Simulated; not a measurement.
Computed results, one entry a study. Some values are withheld and marked by numbers in brackets.

```
! title: Angle-resolved view of monolayer T-CdCl2, strain -2 %
! method: DFT, PBEsol, plane-wave PAW, scalar-relativistic; PAW set soft_1
! program: unnamed code
! settings of one run: cutoff 420 eV, 12×12×1 k-mesh, Fermi-Dirac occupations, smearing width 0.02 eV, photon energies (21.2, 60, 150, 1486.7, 5950) eV, gaussian fwhm 0.45 eV, lorentzian fwhm at zero 0.05 eV, sample temperature 300 K, light linear, analyser angle 30 deg from the beam (unpolarised) or the polarisation (linear), emission gaussian fwhm 0.3 eV, emission angle 30 deg from the normal, DOS method Gaussian, spectral half width 0.2 eV, supercell matrix ([1, 0, 0], [0, 1, 0], [0, 0, 1]), primitive lattice ([3.773, 0.0, 0.0], [-1.8865, 3.267514, 0.0], [0.0, 0.0, 17.91]) Å, paw, PAW set soft 1
! cost: 2 runs, 24 s in all on 4 threads of Intel Xeon at 2.50GHz (Skylake/Cascade Lake), shared host (the runs of this entry)
! notes: Spin–orbit coupling is left out, which matters for the heavy atoms here. The affinity uses the Kohn–Sham gap, which is too small, so the true affinity is lower and the true ionisation potential usually higher.
! ionisation potential: [1]
! electron affinity (Kohn–Sham): [2]
CELL_PARAMETERS angstrom
3.77300 0.00000 0.00000
-1.88650 3.26751 0.00000
0.00000 0.00000 17.91000
ATOMIC_POSITIONS crystal
Cl 0.33333 0.66667 0.58067
Cd 0.66667 0.33333 0.50000
Cl 0.00000 0.00000 0.41933
```

**Question.** What are the withheld values?

[1] ionisation potential (CdCl2): 7.87 eV. The valence top of monolayer T-CdCl2, strain -2 % lies 7.87 eV below the vacuum and the lowest empty level 3.83 eV.
[2] electron affinity (Kohn–Sham) (CdCl2): 3.83 eV. The valence top of monolayer T-CdCl2, strain -2 % lies 7.87 eV below the vacuum and the lowest empty level 3.83 eV.

[Logs are printed without paths, hosts, clocks, repeated set-up lines and the standing remarks that a program may print on its own settings, such as how far it seeks lower states.]

[Hosts, paths, dates, database ids (printed as entryN), source tags and the programs' standing remarks are cut or masked in the printed files.]

[Maps of the electrostatic potential energy from the program leave out the sawtooth potential of an applied field or a dipole correction, so their vacuum need not be flat; work functions include it.]
